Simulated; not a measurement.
# The substitutional impurity Al_Li in LiF (Fm-3m) at charge +1, part 2 of 2

Aim: the structure, spin and electronic states of Al_Li in LiF (Fm-3m) with charge +1. The model is a cell of 54 host atoms with 1 Li taken out and 1 Al put in.

Plane-wave PAW DFT, PBEsol; relaxation and single points of a defect supercell at fixed charge in a uniform background.

So far: The structure; Geometry, PBEsol.

## (3) Single point

Level of this step: plane-wave PAW DFT, PBEsol; single point of a charged defect supercell on the structure relaxed with PBEsol; PAW set soft_1.

Defect states can disperse in a cell of this size, so the energy is taken again at a 2×2×2 shifted mesh, on the relaxed structure. This run also reports how far each state near the gap is spread, and the spin density at the nuclei.

The sampling is now a 2×2×2 shifted mesh.

qp1_M1.point/input.yaml

```yaml
crystal:
  checkpoint: "../qp1_M1.relax.run"
  host: checkpoint
total_charge: 1
basis:
  ecutwfc: 420
  xc_grid: 2
hamiltonian:
  xc: pbesol
  pseudopotentials: { kind: paw, paw: { folder: soft_1 }, xc_functional: pbe }
kpoints:
  mp_grid: { grid: [2, 2, 2], shift: [0.5, 0.5, 0.5] }
magnetization:
  spin_polarized: true
  initial_magnetization: 1
  spin_locking: { lock_magnetization: hard }
scf:
  occupations: { method: fermi_dirac, width: 0.01 }
  max_iter: 60
output:
  forces: true
  eigenvalues: true
  charged_corrections:
    epsilon: 2.09
    static_epsilon: 9.46
    defect_position: [0.666667, 0.666667, 0.333333]
  eigenstates: { localisation: true }
  populations: true
  efg: {}
  band_densities: [{ bands: [v1, v1] }, { bands: [c1, c1] }]
  write_density: true
  write_potential: true
  volumetric_format: npy
checkpoint:
  read: "../qp1_M1.relax.run"
  write: "../qp1_M1.point.run"
  compress: false
  write_wavefunctions: false
  write_every: 100000
```

On the command line:

```
> dft run input.yaml --threads 4 --pin off --max-ram 7536MiB --backend cpu --events-out ev --progress --plain --runs-dir out
```

Numbers of over 12 decimals in the logs are rounded to 6 here.

Log:

```text
[...]
crystal.checkpoint: the structure is that of <dir>, a `relax` run, at its step 10: its result, under pbesol at a charge of 1 e; 54 atoms read, 0 with a starting moment; crystal.structure_sha256 for this input is
[...]
Crystal: 54 atoms, lattice volume = 434.138 Å³
Basis set: ecut = 420 eV, 8441 PW (Γ), exchange–correlation on 120×120×120 points (8 copies of the dense FFT grid, shifted against one another)
Bands: 189, of which v1, the nominal top of the filled ones, is band 135 counted from 1 (134 counted from 0)
Symmetry: 1 space group operations
[...]
k-points: 4 of 8 (time reversal used)
[...]
Stability of the state it starts from, as read at its close in the collinear treatment: not read negative (Ritz values of 1 − χ₀K, real part plus size of imaginary part, from 1.1 to 1.2, by its mixing steps under no symmetry); [...]
Starting moments: Σ|m| = 1 μB on 54 of 54 sites; this step starts from the density that it was given
[...]
iter 1 solved again at ethr=1.07e-6 eV; its pass at ethr=3.10e-3 eV (dr2=2.88e-3 eV) is discarded
[...]
SCF iter   8: F=-27500.640413 eV  HF=-27500.640413 eV  |F-HF|=8.48e-10  |Δ(HF+E_count)|=   1.27e-9  Δρ=3.25e-7 (↑3.25e-7 ↓3.25e-7)  dr2=1.10e-9  dr2_m=1.29e-11  M=1.000 μB ∫|m|=1.019 μB  ethr=2.70e-12  ⟨swp⟩=5.5  Hψ=5428  notcnv=0
SCF 1 converged in 8 iterations: F = -27500.640413 eV  dr2 = 1.10e-9
[...]
SCF converged after 8 iterations
[...]
Magnetization: 1.0000 μB (135.0000 up, 134.0000 down)
Absolute magnetization: 1.0200 μB (∫|ρ↑−ρ↓|, with the PAW one-centre terms)
[...]
Per-site moments (μB) at R_I (Å): [(0.000408329, 0.785753), (0.000545168, 0.799803), (0.000200465, 0.817674), [... 51 left out ...]
Free energy (F): -27500.640413 eV
[...]
Internal energy: -27500.640413 eV  (E = F + TS)
E sigma→0 (E₀):  -27500.640413 eV
Fermi energy:    8.427698 (↑ 9.344785, ↓ 5.069835) eV
[...]
--- Forces (eV/Å), atoms counted from 1 ---
  atom   1  Li    -0.00004488    -0.00311985    -0.00810321
  atom   2  F     -0.00132091    -0.00014133     0.00374227
  [... 25 atoms left out ...]
  atom  28  F     -0.00005865    -0.00779880    -0.09374450
  [... 3 atoms left out ...]
  atom  32  F     -0.00306489    -0.07451739     0.01395037
  atom  33  Li     0.00397719     0.02000549     0.01073077
  atom  34  F      0.07232562    -0.00631674     0.02241531
  atom  35  Li    -0.02226357    -0.00219235     0.01519050
  [... 8 atoms left out ...]
  atom  44  F     -0.07148429    -0.00723085     0.02196956
  atom  45  Li     0.01726468     0.00310915     0.01250208
  atom  46  F     -0.00197668     0.06790488     0.02946371
  [... 3 atoms left out ...]
  atom  50  F      0.00155944    -0.00083880     0.04213944
  atom  51  Al     0.00224203     0.00656529    -0.05719007
  [... 3 atoms left out ...]
  max |Σ_I F_I| component: 1.26e-6 eV/Å
--- PAW observables at the nuclei: V_zz in 10²¹ V/m², potentials from the cell's mean, atoms counted from 1 ---
  [... 54 lines on atoms farther from the defect left out ...]
  atom  28  F  V_zz =    -1.292942   η = 0.0041   by run symmetry: allowed
            electrostatic potential = -735.543131 V   contact ρ = 3116.709636 e/Å³   contact ρ_s (e/Å³): all electrons +2.295620, valence +2.508338
  [... 6 lines on atoms farther from the defect left out ...]
  atom  32  F  V_zz =    +4.131937   η = 0.1530   by run symmetry: allowed
[...]
atom  33  Li V_zz =    +0.070262   η = 0.0543   by run symmetry: allowed
[...]
atom  34  F  V_zz =    +4.160852   η = 0.1388   by run symmetry: allowed
[...]
atom  35  Li V_zz =    +0.071359   η = 0.0123   by run symmetry: allowed
[...]
atom  44  F  V_zz =    +4.146051   η = 0.1456   by run symmetry: allowed
[...]
atom  45  Li V_zz =    +0.071080   η = 0.0164   by run symmetry: allowed
[...]
atom  46  F  V_zz =    +4.174943   η = 0.1318   by run symmetry: allowed
[...]
atom  50  F  V_zz =    +5.254578   η = 0.0006   by run symmetry: allowed
[...]
atom  51  Al V_zz =    -1.713967   η = 0.0018   by run symmetry: allowed
[...]
--- Charged-cell corrections in eV (Makov–Payne, q = +1.000 e, ε = 2.090 of the electrons, 9.460 with the ions) ---
[...]
E_corr1          = +1.314032  (monopole, q²α_M/2εL)
  F Makov-Payne    = n/a  (the rows are of the electrons' constant alone; dft place-levels tells what screens the charge)
[...]
--- Band table (eV; the first three rows and the last of 8) ---
[...]
[... further k-points left out ...]
--- Löwdin populations: 54 sites ---
  site symbol       q [e]    m [muB]
     0     Li      2.2137     0.0013
     1      F      7.7169     0.0011
  [... 25 atoms left out ...]
    27      F      7.6715     0.0564
  [... 3 atoms left out ...]
    31      F      7.5923     0.0354
    32     Li      2.2226     0.0184
    33      F      7.5918     0.0346
    34     Li      2.2221     0.0177
  [... 8 atoms left out ...]
    43      F      7.5921     0.0350
    44     Li      2.2223     0.0180
    45      F      7.5916     0.0342
  [... 3 atoms left out ...]
    49      F      7.5730     0.0072
    50     Al      2.1370     0.5630
  [... 3 atoms left out ...]
  spilling = 0.005824 (of n_electrons = 269.000000)
--- Band densities, each state counted as filled ---
  window                                       electrons  max residual (eV)  cut levels
  bands: [v1, v1]                    1.000000 + 1.000000             2.0e-4           0
  bands: [c1, c1]                    1.000000 + 1.000000             2.4e-4           0
```

Wall time 65 s (4 threads of Arm Neoverse V1, shared host); peak memory 2 GiB.

In the SCF lines HF is the Harris–Foulkes energy and dr2 the Hartree energy of the density residual, in eV; the loop may stop once dr2 is under the threshold and the program's other checks hold. Hψ counts applications of the Hamiltonian.

Under PBEsol at a 2×2×2 shifted mesh the largest force component on this structure is 0.09 eV/Å.

From eigenstates.tsv, first k-point; energies on the run's zero. The participation number counts the atoms that a state is spread over, of 54; bands count from 0.

```csv
spin,band,energy (eV),occupation,participation,largest share on,share
down,128,1.117,1.00,18.1,F28,0.11
down,129,1.134,1.00,14.7,F42,0.10
down,130,1.150,1.00,15.6,F28,0.15
down,131,1.163,1.00,18.1,F26,0.10
down,132,1.240,1.00,12.6,F28,0.18
down,133,1.282,1.00,10.2,F28,0.23
down,134,8.853,0.00,8.4,Al51,0.29
down,135,10.897,0.00,42.8,Al51,0.07
down,136,11.438,0.00,39.8,Al51,0.07
down,137,11.583,0.00,31.0,Al51,0.08
down,138,11.707,0.00,36.0,F50,0.08
up,129,1.131,1.00,15.6,F42,0.10
up,130,1.136,1.00,16.6,F52,0.12
up,131,1.152,1.00,18.9,F26,0.09
up,132,1.213,1.00,17.7,F28,0.11
up,133,1.260,1.00,13.2,F28,0.17
up,134,7.898,1.00,6.1,Al51,0.35
up,135,10.688,0.00,39.8,Al51,0.07
up,136,11.187,0.00,29.7,Al51,0.10
up,137,11.299,0.00,23.6,Al51,0.12
up,138,11.601,0.00,37.1,F50,0.07
up,139,11.931,0.00,47.4,F26,0.04
```

Under PBEsol at the first k-point of a 2×2×2 shifted mesh, the highest filled state is spin up, spread over 6 of 54 atoms, and the lowest empty one, 0.96 eV above it, is spin down, spread over 8 of 54 atoms.

Valence electrons by atom (Löwdin), nearest atoms first, with the excess over far atoms of the same element, which can also hold differences between inequivalent host sites (the log counts sites from 0):

```csv
atom,distance from the centre (Å),electrons,excess
Al51,0.08,2.137,-
F50,1.92,7.573,-0.144
F46,1.94,7.592,-0.125
F34,1.94,7.592,-0.125
F44,1.95,7.592,-0.125
F32,1.95,7.592,-0.125
F28,2.36,7.672,-0.046
Li33,2.88,2.223,0.006
```

The largest moments in the atoms' spheres: Al51 0.12, F28 0.07, F32 0.04, F44 0.04, F34 0.04, F46 0.04 μB.

Contact couplings A = (2/3) μ0 ge μB gN μN ρs / (2S h), for each element's most abundant magnetic isotope:

```
atom  isotope  distance from the centre (Å)  contact spin density (e/Å³)  A (MHz)
Al51     27Al                          0.08                         13.1   2266.1
 F28      19F                          2.36                         2.30   1431.3
 F32      19F                          1.95                         1.66   1035.0
 F44      19F                          1.95                         1.64   1023.2
 F34      19F                          1.94                         1.63   1014.3
 F46      19F                          1.94                         1.61   1002.1
 F50      19F                          1.92                        0.519    323.4
 F26      19F                          3.44                        0.126     78.4
 F16      19F                          3.44                        0.123     76.7
 F40      19F                          3.44                        0.119     73.9
```

Spin density in the ac plane at fractional y = 0.667, through the centre, with atoms of Li and Al within 0.45 Å of it.

Values in e/Å³, 13 rows by 16 columns, each cell a mean:
```
0.00 0.00 0.00 0.00 0.00 0.00 0.00 0.00 0.00 0.00 0.00 0.00 0.00 0.00 0.00 0.00
0.00 0.00 0.00 0.00 0.00 0.00 0.00 0.00 0.00 0.00 0.00 0.00 0.00 0.00 0.00 0.00
0.00 0.00 0.00 0.00 0.00 0.00 0.00 0.00 0.00 0.00 0.00 0.00 0.00 0.00 0.00 0.00
0.00 0.00 0.00 0.00 0.00 0.00 0.00 0.00 0.00 0.00 0.00 0.00 0.00 0.00 0.00 0.00
0.00 0.00 0.00 0.00 0.00 0.00 0.00 0.00 0.00 0.00 0.00 0.00 0.00 0.00 0.00 0.00
0.00 0.00 0.00 0.00 0.00 0.00 0.01 0.02 0.02 0.01 0.00 0.00 0.00 0.00 0.00 0.00
0.00 0.00 0.00 0.00 0.00 0.00 0.01 0.03 0.06 0.06 0.03 0.01 0.00 0.00 0.00 0.00
0.00 0.00 0.00 0.00 0.00 0.00 0.01 0.04 0.11 0.12 0.05 0.02 0.00 0.00 0.00 0.00
0.00 0.00 0.00 0.00 0.00 0.00 0.01 0.03 0.08 0.12 0.04 0.02 0.01 0.00 0.00 0.00
0.00 0.00 0.00 0.00 0.00 0.00 0.00 0.01 0.02 0.05 0.05 0.03 0.01 0.01 0.00 0.00
0.00 0.00 0.00 0.00 0.00 0.00 0.00 0.00 0.00 0.01 0.02 0.02 0.01 0.00 0.00 0.00
0.00 0.00 0.00 0.00 0.00 0.00 0.00 0.00 0.00 0.00 0.00 0.00 0.00 0.00 0.00 0.00
0.00 0.00 0.00 0.00 0.00 0.00 0.00 0.00 0.00 0.00 0.00 0.00 0.00 0.00 0.00 0.00
```
Columns run along a (8.5 Å), rows up along c (8.5 Å). Atoms in or near the plane, at fractional coordinates: Li at (0.02, 0.98), Li at (0.02, 0.33), Li at (0.00, 0.67), Li at (0.34, 0.00), Li at (0.33, 0.35), Li at (0.33, 0.67), Li at (0.67, 0.99), Al at (0.67, 0.33), Li at (0.67, 0.68).

Electrostatic potential energy in the ac plane at fractional y = 0.667, through the centre, with atoms of Li and Al within 0.45 Å of it. With pseudopotentials it is smooth inside the atoms' cores, unlike the true potential.

Ten even steps from '0' (-28 eV) to '9' (8 eV), each cell a mean:
```
005899830169997201699983
425899975479999633699997
877999999889999987899999
999999999999999999999999
999999999999999999999999
899998768999986579999876
379998324899984126999852
038998400489996002799850
026999720379998412699973
547999975589999865799998
988999999899999998999999
999999999999999999999999
999999999999987789999999
799998668999975457899986
258998313799965775799962
016998400489975997579972
104899731379985698568985
646899986689998556468998
988999999899999865578999
999999999999999988889999
999999999999999999999999
899999768999998789999988
479998523799985347999974
037999500389985004899961
```
Columns run along a (8.5 Å; values clipped at the 3rd and 97th percentile), rows up along c (8.5 Å). Atoms in or near the plane, at fractional coordinates: Li at (0.02, 0.98), Li at (0.02, 0.33), Li at (0.00, 0.67), Li at (0.34, 0.00), Li at (0.33, 0.35), Li at (0.33, 0.67), Li at (0.67, 0.99), Al at (0.67, 0.33), Li at (0.67, 0.68).

Valence density in the ac plane at fractional y = 0.667, through the centre, with atoms of Li and Al within 0.45 Å of it. It is the smooth field of the valence electrons, not physical close to the nuclei.

Values in e/Å³, 13 rows by 16 columns, each cell a mean:
```
4.3 1.3 0.1 0.1 0.2 2.5 1.3 0.1 0.1 0.1 2.4 2.9 0.2 0.1 0.1 0.6
0.1 0.1 0.1 0.1 0.1 0.1 0.1 0.1 0.1 0.1 0.1 0.1 0.1 0.1 0.1 0.1
0.1 0.1 0.1 0.1 0.1 0.1 0.1 0.1 0.1 0.1 0.1 0.1 0.1 0.1 0.1 0.1
1.5 0.1 0.1 0.1 1.4 2.1 0.2 0.1 0.1 0.4 3.3 1.2 0.1 0.1 0.1 2.0
4.7 0.5 0.1 0.1 1.1 4.5 0.9 0.1 0.1 0.1 2.8 3.1 0.2 0.1 0.1 1.9
0.3 0.1 0.1 0.1 0.1 0.2 0.1 0.1 0.1 0.1 0.1 0.2 0.1 0.1 0.1 0.1
0.1 0.1 0.1 0.1 0.1 0.1 0.1 0.1 0.1 0.2 0.2 0.1 0.2 0.1 0.1 0.1
0.7 0.1 0.1 0.1 0.8 0.9 0.1 0.1 0.2 0.2 0.1 0.2 0.2 0.2 0.1 0.6
5.9 1.1 0.1 0.1 1.6 5.3 0.8 0.1 0.1 0.2 0.1 0.1 0.2 0.2 0.1 1.4
0.9 0.5 0.1 0.1 0.1 0.5 0.3 0.1 0.1 0.2 0.2 0.1 0.2 0.2 0.1 0.1
0.1 0.1 0.1 0.1 0.1 0.1 0.1 0.1 0.1 0.1 0.1 0.2 0.2 0.2 0.1 0.1
0.1 0.1 0.1 0.1 0.2 0.1 0.1 0.1 0.1 0.1 0.1 0.1 0.2 0.2 0.1 0.1
3.0 0.3 0.1 0.1 1.4 4.7 0.7 0.1 0.1 0.4 3.7 1.4 0.1 0.1 0.1 1.4
```
Columns run along a (8.5 Å), rows up along c (8.5 Å). Atoms in or near the plane, at fractional coordinates: Li at (0.02, 0.98), Li at (0.02, 0.33), Li at (0.00, 0.67), Li at (0.34, 0.00), Li at (0.33, 0.35), Li at (0.33, 0.67), Li at (0.67, 0.99), Al at (0.67, 0.33), Li at (0.67, 0.68).

From the caveats of place-levels on the PBEsol run of this state at a 2×2×2 shifted mesh, each cut to its opening words:

- charge +1 (1 μB): it parts from the run at its places by a charge that spreads by about 1.3 Å along one vector (1.2 Å or more is wide), by its potential at epsilon 2.09, taken [...]
- charge +1 (1 μB): its alignment with the host at atomic sites is doubtful: the cell is too small to show whether the defect's potential has decayed: take a larger one

## (4) Summary of results

```yaml
charge: +1
total_moment: 1.00 μB, locked in the input
energy_gained_in_the_first_finished_relaxation_of_this_state_as_set_up: 0.87 eV, from the randomly displaced start
largest_displacement_from_the_ideal_sites: 0.36 Å
neighbours_of_al51: F 1.84, F 1.94, F 1.94, F 1.94, F 1.94, F 2.44 Å
move_of_al51_off_its_site: 0.08 Å
highest_filled_state_at_the_first_k_point: spin up, spread over 6 of 54 atoms
lowest_empty_state_at_the_first_k_point: 0.96 eV above it, spin down, spread over 8 of 54 atoms
largest_contact_hyperfine_coupling: 2266 MHz (27Al, Al51)
```

**Reading.** At charge +1 the cell relaxes by 0.87 eV from its start (a figure that depends in part on that start) in its first finished relaxation; after the last one (PBEsol) atoms stand up to 0.36 Å from the ideal sites; at the first k-point the highest filled state is spread over 6 of 54 atoms and the lowest empty one lies 0.96 eV above it. place-levels (PBEsol) holds charge +1 at 1 μB, and puts (+2/+1) at 7.41 eV (no change of the lowest state) and (+1/0) at 6.28 eV (no change of the lowest state) above the valence top, with a gap of 9.06 eV. The energy fell by 0.874 eV from the randomly displaced start; against the sites as typed, F28 ends farthest off, by 0.36 Å, once the mean shift is taken out. Against a neutral run at the same places, place-levels reads the difference in charge as wide (1.27 Å where it is widest against the cell, wide from 1.20 Å); the carrier so read can be that of either run. Limits: the images are only 8.5 Å apart; PBEsol makes the gap too small and tends to spread out bound carriers.

[Logs are printed without paths, hosts, clocks, repeated set-up lines and the standing remarks that a program may print on its own settings, such as how far it seeks lower states.]

[Hosts, paths, dates, database ids (printed as entryN), source tags and the programs' standing remarks are cut or masked in the printed files.]

[A defect's name tells the site on which it was built; relaxed atoms can leave that site.]

[For some hosts the program warned that the k-mesh of the response run may be too coarse for force constants and the static dielectric constant; such warnings are not shown here.]
